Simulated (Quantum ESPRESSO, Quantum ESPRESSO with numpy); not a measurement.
# NaI: deformation potentials from strained cells, part 2 of 2

What does a small strain do to the gap and valleys of NaI?

Quantum ESPRESSO 7.5; DFT PBEsol, scalar-relativistic, plane waves, PseudoDojo norm-conserving pseudopotentials.

So far. Step 6 (Ground state of the strained cell: uniform, -1 %): The run ends at a pressure of -0.05 GPa. Step 8 (Ground state of the strained cell: along z, +1 %): The run ends at a pressure of -0.66 GPa.

### Step 10. Ground state of the strained cell: along z, -1 %

The opposite sign, so that central differences cancel the even orders.

The cell differs from the one that the last finished run ended in (a 4.600 → 4.554 Å, b 4.600 → 4.554 Å, α 60.2 → 59.8°, β 60.2 → 59.8°, γ 59.7 → 60.3°).

scf.in reads:

```
 &control
    calculation='scf',
    prefix='x',
    outdir='./tmp',
    pseudo_dir='./pseudo',
    tprnfor=.true.,
    tstress=.true.,
 /
 &system
    ibrav=0,
    nat=2,
    ntyp=2,
    ecutwfc=88.0,
    occupations='fixed',
    nbnd=10,
 /
 &electrons
    conv_thr=1.0d-10,
    mixing_beta=0.7,
    electron_maxstep=100,
 /
ATOMIC_SPECIES
 Na     22.9898  Na.upf
 I     126.9045  I.upf
CELL_PARAMETERS angstrom
     0.000000000    3.236400000    3.204036000
     3.236400000    0.000000000    3.204036000
     3.236400000    3.236400000    0.000000000
ATOMIC_POSITIONS crystal
 Na     0.000000000   0.000000000   0.000000000
 I      0.500000000   0.500000000   0.500000000
K_POINTS automatic
 6 6 6 0 0 0
```

Launch:

```bash
$ OMP_NUM_THREADS=1 mpirun -n 4 pw.x -nk 4 -in scf.in > scf.out
```

Output:

```text
[banner, memory and clock lines left out]
Program PWSCF v.7.5

     Message from routine setup:
     using ibrav=0 with symmetry is DISCOURAGED, use correct ibrav instead

     G-vector sticks info

     bravais-lattice index     =            0
     lattice parameter (alat)  =       8.6061  a.u.
     unit-cell volume          =     452.9480 (a.u.)^3
     number of atoms/cell      =            2
     number of atomic types    =            2
     number of electrons       =        16.00
[...]
atom    2 type  2   force =    -0.00000000    0.00000000    0.00000000

     Total force =     0.000000     Total SCF correction =     0.000000

     Computing stress (Cartesian axis) and pressure

          total   stress  (Ry/bohr**3)                   (kbar)     P=       -3.65
  -0.00003067   0.00000000  -0.00000000           -4.51        0.00       -0.00
   0.00000000  -0.00003067   0.00000000            0.00       -4.51        0.00
   0.00000000  -0.00000000  -0.00001315            0.00       -0.00       -1.93

     XML data file, charge density, pseudopotentials, collected wavefunctions
[key lines of the parts left out:]
!    total energy              =    -117.35236335 Ry
convergence has been achieved in   9 iterations
```

It took 13 s on 4 MPI ranks of Arm Neoverse V1, shared host; peak memory 0.31 GiB; 52 s of CPU time.

The run ends at a pressure of -0.36 GPa.

### Step 11. Strained cell: along z, -1 %

bands.in reads:

```
 &control
  verbosity = 'high'
    calculation='bands',
    prefix='x',
    outdir='./tmp',
    pseudo_dir='./pseudo',
 /
 &system
  nbnd = 16
    ibrav=0,
    nat=2,
    ntyp=2,
    ecutwfc=88.0,
    occupations='fixed',
 /
 &electrons
  diago_full_acc = .true.
  diago_thr_init = 1.0d-9
    conv_thr=1.0d-10,
    mixing_beta=0.7,
    electron_maxstep=100,
 /
ATOMIC_SPECIES
 Na     22.9898  Na.upf
 I     126.9045  I.upf
CELL_PARAMETERS angstrom
     0.000000000    3.236400000    3.204036000
     3.236400000    0.000000000    3.204036000
     3.236400000    3.236400000    0.000000000
ATOMIC_POSITIONS crystal
 Na     0.000000000   0.000000000   0.000000000
 I      0.500000000   0.500000000   0.500000000
K_POINTS crystal
 2
   0.000000000  0.000000000  0.000000000 1
   0.000000000  0.000000000  0.000000000 1
```

Launch:

```bash
$ OMP_NUM_THREADS=1 mpirun -n 4 pw.x -nk 4 -in bands.in > bands.out
```

Output:

```text
[banner, memory and clock lines left out]
Program PWSCF v.7.5

     Atomic positions and unit cell read from directory:
     ./tmp/x.save/

     Message from routine setup:
     using ibrav=0 with symmetry is DISCOURAGED, use correct ibrav instead

     Message from routine divide_et_impera:
     suboptimal parallelization: some nodes have no k-points

     G-vector sticks info

     bravais-lattice index     =            0
     lattice parameter (alat)  =       8.6061  a.u.
     unit-cell volume          =     452.9480 (a.u.)^3
     number of atoms/cell      =            2
[...]
Band Structure Calculation
     Davidson diagonalization with overlap

     Computing kpt #:     1  of     1 on this pool

     ethr =  1.00E-09,  avg # of iterations = 26.0

     End of band structure calculation

          k = 0.0000 0.0000 0.0000 (  6303 PWs)   bands (ev):

   -48.4063 -20.4936 -20.4936 -20.4931  -9.3002   1.7801   1.7931   1.7931
     5.3203   9.6492   9.6492   9.7158  11.5400  11.6559  12.1339  13.3250

          k = 0.0000 0.0000 0.0000 (  6303 PWs)   bands (ev):

   -48.4063 -20.4936 -20.4936 -20.4931  -9.3002   1.7801   1.7931   1.7931
     5.3203   9.6492   9.6492   9.7158  11.5400  11.6559  12.1339  13.3250

     XML data file, pseudopotentials, collected wavefunctions
```

Wall time 2 s (4 MPI ranks); peak memory 0.31 GiB.

From the highest filled level of the list; bands 1 to 8 are filled. Levels at the listed points:

| k1 | k2 | k3 | band 6 (eV) | band 7 (eV) | band 8 (eV) | band 9 (eV) | band 10 (eV) | band 11 (eV) |
| --- | --- | --- | --- | --- | --- | --- | --- | --- |
| 0 | 0 | 0 | -0.013 | 0 | 0 | 3.527 | 7.856 | 7.856 |
| 0 | 0 | 0 | -0.013 | 0 | 0 | 3.527 | 7.856 | 7.856 |

### Step 12. Ground state of the strained cell: shear along [111], +1 %

A shear along [111] gives the trigonal potential and C44.

The cell differs from the one that the last finished run ended in (a 4.554 → 4.623 Å, b 4.554 → 4.623 Å, c 4.577 → 4.623 Å, α 59.8 → 58.7°, β 59.8 → 58.7°, γ 60.3 → 58.7°).

scf.in: that of step 10 with these lines changed.

```diff
@@ -25,5 +25,5 @@
 CELL_PARAMETERS angstrom
-     0.000000000    3.236400000    3.204036000
-     3.236400000    0.000000000    3.204036000
-     3.236400000    3.236400000    0.000000000
+     0.064728000    3.268764000    3.268764000
+     3.268764000    0.064728000    3.268764000
+     3.268764000    3.268764000    0.064728000
 ATOMIC_POSITIONS crystal
```

Launch:

```bash
$ OMP_NUM_THREADS=1 mpirun -n 4 pw.x -nk 4 -in scf.in > scf.out
```

Output:

```text
[banner, memory and clock lines left out]
Program PWSCF v.7.5

     Message from routine setup:
     using ibrav=0 with symmetry is DISCOURAGED, use correct ibrav instead

     G-vector sticks info

     bravais-lattice index     =            0
     lattice parameter (alat)  =       8.7366  a.u.
     unit-cell volume          =     457.3869 (a.u.)^3
     number of atoms/cell      =            2
     number of atomic types    =            2
     number of electrons       =        16.00
[...]
atom    2 type  2   force =    -0.00000000   -0.00000000    0.00000000

     Total force =     0.000000     Total SCF correction =     0.000000

     Computing stress (Cartesian axis) and pressure

          total   stress  (Ry/bohr**3)                   (kbar)     P=       -5.17
  -0.00003514  -0.00000944  -0.00000944           -5.17       -1.39       -1.39
  -0.00000944  -0.00003514  -0.00000944           -1.39       -5.17       -1.39
  -0.00000944  -0.00000944  -0.00003514           -1.39       -1.39       -5.17

     XML data file, charge density, pseudopotentials, collected wavefunctions
[key lines of the parts left out:]
!    total energy              =    -117.35213021 Ry
convergence has been achieved in   9 iterations
```

It took 13 s on 4 MPI ranks; peak memory 0.31 GiB.

The run ends at a pressure of -0.52 GPa.

### Step 13. Strained cell: shear along [111], +1 %

bands.in: that of step 11 with these lines changed.

```diff
@@ -26,5 +26,5 @@
 CELL_PARAMETERS angstrom
-     0.000000000    3.236400000    3.204036000
-     3.236400000    0.000000000    3.204036000
-     3.236400000    3.236400000    0.000000000
+     0.064728000    3.268764000    3.268764000
+     3.268764000    0.064728000    3.268764000
+     3.268764000    3.268764000    0.064728000
 ATOMIC_POSITIONS crystal
```

Launch:

```bash
$ OMP_NUM_THREADS=1 mpirun -n 4 pw.x -nk 4 -in bands.in > bands.out
```

Output:

```text
[banner, memory and clock lines left out]
Program PWSCF v.7.5

     Atomic positions and unit cell read from directory:
     ./tmp/x.save/

     Message from routine setup:
     using ibrav=0 with symmetry is DISCOURAGED, use correct ibrav instead

     Message from routine divide_et_impera:
     suboptimal parallelization: some nodes have no k-points

     G-vector sticks info

     bravais-lattice index     =            0
     lattice parameter (alat)  =       8.7366  a.u.
     unit-cell volume          =     457.3869 (a.u.)^3
     number of atoms/cell      =            2
[...]
Band Structure Calculation
     Davidson diagonalization with overlap

     Computing kpt #:     1  of     1 on this pool

     ethr =  1.00E-09,  avg # of iterations = 29.0

     End of band structure calculation

          k = 0.0000 0.0000 0.0000 (  6339 PWs)   bands (ev):

   -48.4969 -20.5842 -20.5842 -20.5813  -9.3510   1.6233   1.7588   1.7588
     5.2141   9.3751   9.7107   9.7107  11.5106  11.5106  12.0446  13.1813

          k = 0.0000 0.0000 0.0000 (  6339 PWs)   bands (ev):

   -48.4969 -20.5842 -20.5842 -20.5813  -9.3510   1.6233   1.7588   1.7588
     5.2141   9.3751   9.7107   9.7107  11.5106  11.5106  12.0446  13.1813

     XML data file, pseudopotentials, collected wavefunctions
```

Run time: 2 s. Hardware: 4 MPI ranks; peak memory 0.31 GiB.

From the highest filled level of the list; bands 1 to 8 are filled. Levels at the listed points:

| k1 | k2 | k3 | band 6 (eV) | band 7 (eV) | band 8 (eV) | band 9 (eV) | band 10 (eV) | band 11 (eV) |
| --- | --- | --- | --- | --- | --- | --- | --- | --- |
| 0 | 0 | 0 | -0.1355 | 0 | 0 | 3.455 | 7.616 | 7.952 |
| 0 | 0 | 0 | -0.1355 | 0 | 0 | 3.455 | 7.616 | 7.952 |

### Step 14. Ground state of the strained cell: shear along [111], -1 %

The opposite sign, so that central differences cancel the even orders.

The cell differs from the one that the last finished run ended in (a 4.623 → 4.532 Å, b 4.623 → 4.532 Å, c 4.623 → 4.532 Å, α 58.7 → 61.3°, β 58.7 → 61.3°, γ 58.7 → 61.3°).

scf.in: that of step 12 with these lines changed.

```diff
@@ -25,5 +25,5 @@
 CELL_PARAMETERS angstrom
-     0.064728000    3.268764000    3.268764000
-     3.268764000    0.064728000    3.268764000
-     3.268764000    3.268764000    0.064728000
+    -0.064728000    3.204036000    3.204036000
+     3.204036000   -0.064728000    3.204036000
+     3.204036000    3.204036000   -0.064728000
 ATOMIC_POSITIONS crystal
```

Launch:

```bash
$ OMP_NUM_THREADS=1 mpirun -n 4 pw.x -nk 4 -in scf.in > scf.out
```

Output:

```text
[banner, memory and clock lines left out]
Program PWSCF v.7.5

     Message from routine setup:
     using ibrav=0 with symmetry is DISCOURAGED, use correct ibrav instead

     G-vector sticks info

     bravais-lattice index     =            0
     lattice parameter (alat)  =       8.5636  a.u.
     unit-cell volume          =     457.3851 (a.u.)^3
     number of atoms/cell      =            2
     number of atomic types    =            2
     number of electrons       =        16.00
[...]
atom    2 type  2   force =    -0.00000000    0.00000000    0.00000000

     Total force =     0.000000     Total SCF correction =     0.000000

     Computing stress (Cartesian axis) and pressure

          total   stress  (Ry/bohr**3)                   (kbar)     P=       -5.17
  -0.00003515   0.00000873   0.00000873           -5.17        1.28        1.28
   0.00000873  -0.00003515   0.00000873            1.28       -5.17        1.28
   0.00000873   0.00000873  -0.00003515            1.28        1.28       -5.17

     XML data file, charge density, pseudopotentials, collected wavefunctions
[key lines of the parts left out:]
!    total energy              =    -117.35213517 Ry
convergence has been achieved in   9 iterations
```

Run time: 13 s. Hardware: 4 MPI ranks; peak memory 0.31 GiB; 52 s of CPU time.

The run ends at a pressure of -0.52 GPa.

### Step 15. Strained cell: shear along [111], -1 %

bands.in: that of step 13 with these lines changed.

```diff
@@ -26,5 +26,5 @@
 CELL_PARAMETERS angstrom
-     0.064728000    3.268764000    3.268764000
-     3.268764000    0.064728000    3.268764000
-     3.268764000    3.268764000    0.064728000
+    -0.064728000    3.204036000    3.204036000
+     3.204036000   -0.064728000    3.204036000
+     3.204036000    3.204036000   -0.064728000
 ATOMIC_POSITIONS crystal
```

Launch:

```bash
$ OMP_NUM_THREADS=1 mpirun -n 4 pw.x -nk 4 -in bands.in > bands.out
```

Output:

```text
[banner, memory and clock lines left out]
Program PWSCF v.7.5

     Atomic positions and unit cell read from directory:
     ./tmp/x.save/

     Message from routine setup:
     using ibrav=0 with symmetry is DISCOURAGED, use correct ibrav instead

     Message from routine divide_et_impera:
     suboptimal parallelization: some nodes have no k-points

     G-vector sticks info

     bravais-lattice index     =            0
     lattice parameter (alat)  =       8.5636  a.u.
     unit-cell volume          =     457.3851 (a.u.)^3
     number of atoms/cell      =            2
[...]
Band Structure Calculation
     Davidson diagonalization with overlap

     Computing kpt #:     1  of     1 on this pool

     ethr =  1.00E-09,  avg # of iterations = 23.0

     End of band structure calculation

          k = 0.0000 0.0000 0.0000 (  6375 PWs)   bands (ev):

   -48.4968 -20.5850 -20.5823 -20.5823  -9.3511   1.6712   1.6712   1.7983
     5.2145   9.4789   9.4789   9.8386  11.5107  11.5107  12.0451  13.2175

          k = 0.0000 0.0000 0.0000 (  6375 PWs)   bands (ev):

   -48.4968 -20.5850 -20.5823 -20.5823  -9.3511   1.6712   1.6712   1.7983
     5.2145   9.4789   9.4789   9.8386  11.5107  11.5107  12.0451  13.2175

     XML data file, pseudopotentials, collected wavefunctions
```

Elapsed: 2 s, on 4 MPI ranks; peak memory 0.31 GiB.

From the highest filled level of the list; bands 1 to 8 are filled. Levels at the listed points:

| k1 | k2 | k3 | band 6 (eV) | band 7 (eV) | band 8 (eV) | band 9 (eV) | band 10 (eV) | band 11 (eV) |
| --- | --- | --- | --- | --- | --- | --- | --- | --- |
| 0 | 0 | 0 | -0.127 | -0.127 | 0 | 3.416 | 7.681 | 7.681 |
| 0 | 0 | 0 | -0.127 | -0.127 | 0 | 3.416 | 7.681 | 7.681 |

### Step 16. Deformation potentials

Levels of different cells share no zero. Differences between bands need none; single edges are taken against the potential at the nuclei and a deep semicore band.

This step: DFT PBEsol, scalar-relativistic, plane waves, PseudoDojo norm-conserving pseudopotentials (Quantum ESPRESSO with numpy post-processing).

Numbers from this step:

```
bulk modulus                            : 14.6 GPa
conduction volume potential             : -1.295 eV, from the deepest semicore band
valence volume potential                : 1.2 eV, from the deepest semicore band
C11                                     : 30.4 GPa
C12                                     : 6.8 GPa
C44                                     : 6.7 GPa
shear deformation potential b           : 0.418 eV (Bir-Pikus, valence band at Γ)
shear deformation potential d           : -2.526 eV (Bir-Pikus, valence band at Γ)
effective acoustic potentials           : 1.29, 3.4 eV, electrons and holes, as the scattering model takes them: the volume part, with a shear part where a uniaxial potential or b and d were obtained; below cubic symmetry the r.m.s. over the strain directions that were run, each counted once
volume deformation potential of the gap : -2.495 eV, dE_gap/dlnV
pressure coefficient of the gap         : 170.5 meV/GPa
```

Central differences at +-0.01; hydro per unit volume strain; trig: xy = yz = xz; mean over a degenerate set; potential at the nuclei: smooth potential under a Gaussian of 0.2 Å, mean over atoms; neither reference gives absolute potentials. Deformation, by row:

| strain | band | point | kx (Å⁻¹) | ky (Å⁻¹) | kz (Å⁻¹) | dE/d(strain), from the electrostatic potential at the nuclei (eV) | the same from the deepest semicore band (eV) | lowest branch less the mean (eV) | highest branch less the mean (eV) |
| --- | --- | --- | --- | --- | --- | --- | --- | --- | --- |
| hydro | conduction | Γ | 0 | 0 | 0 | -2.381 | -1.295 | - | - |
| hydro | valence | Γ | 0 | 0 | 0 | 0.115 | 1.2 | 0 | 0 |
| zz | conduction | Γ | 0 | 0 | 0 | -2.377 | -1.291 | - | - |
| zz | valence | Γ | 0 | 0 | 0 | 0.115 | 1.201 | -0.418 | 0.837 |
| trig | conduction | Γ | 0 | 0 | 0 | -0.022 | -0.021 | - | - |
| trig | valence | Γ | 0 | 0 | 0 | 0.007 | 0.008 | -8.752 | 4.376 |

One per cent more volume, by uniform scaling, moves the gap of 3.51 eV by -25 meV.

### Step 17. Outcome

- bulk modulus: 14.6 GPa
- conduction volume potential: -1.295 eV, from the deepest semicore band
- valence volume potential: 1.2 eV, from the deepest semicore band
- C11: 30.4 GPa
- C12: 6.8 GPa
- C44: 6.7 GPa
- shear deformation potential b: 0.418 eV (Bir-Pikus, valence band at Γ)
- shear deformation potential d: -2.526 eV (Bir-Pikus, valence band at Γ)
- effective acoustic potentials: 1.29, 3.4 eV, electrons and holes, as the scattering model takes them: the volume part, with a shear part where a uniaxial potential or b and d were obtained; below cubic symmetry the r.m.s. over the strain directions that were run, each counted once
- volume deformation potential of the gap: -2.495 eV, dE_gap/dlnV
- pressure coefficient of the gap: 170.5 meV/GPa

What this shows: The gap changes by -2.50 eV per unit of uniform volume strain, and by 170 meV per GPa of hydrostatic pressure. Uniform shrinking of the cell opens the gap. Differences between bands need no reference. Shifts of a single edge depend on the reference, and neither one used here is absolute. Spin–orbit coupling is left out, which can shift and split bands of the heavier elements.

[Launcher and loader lines and one remark on files are left out of these logs.]

[Logs are printed without paths, hosts, clocks, repeated set-up lines and the standing remarks that a program may print on its own settings, such as how far it seeks lower states.]

[Hosts, paths, dates, database ids (printed as entryN), source tags and the programs' standing remarks are cut or masked in the printed files.]
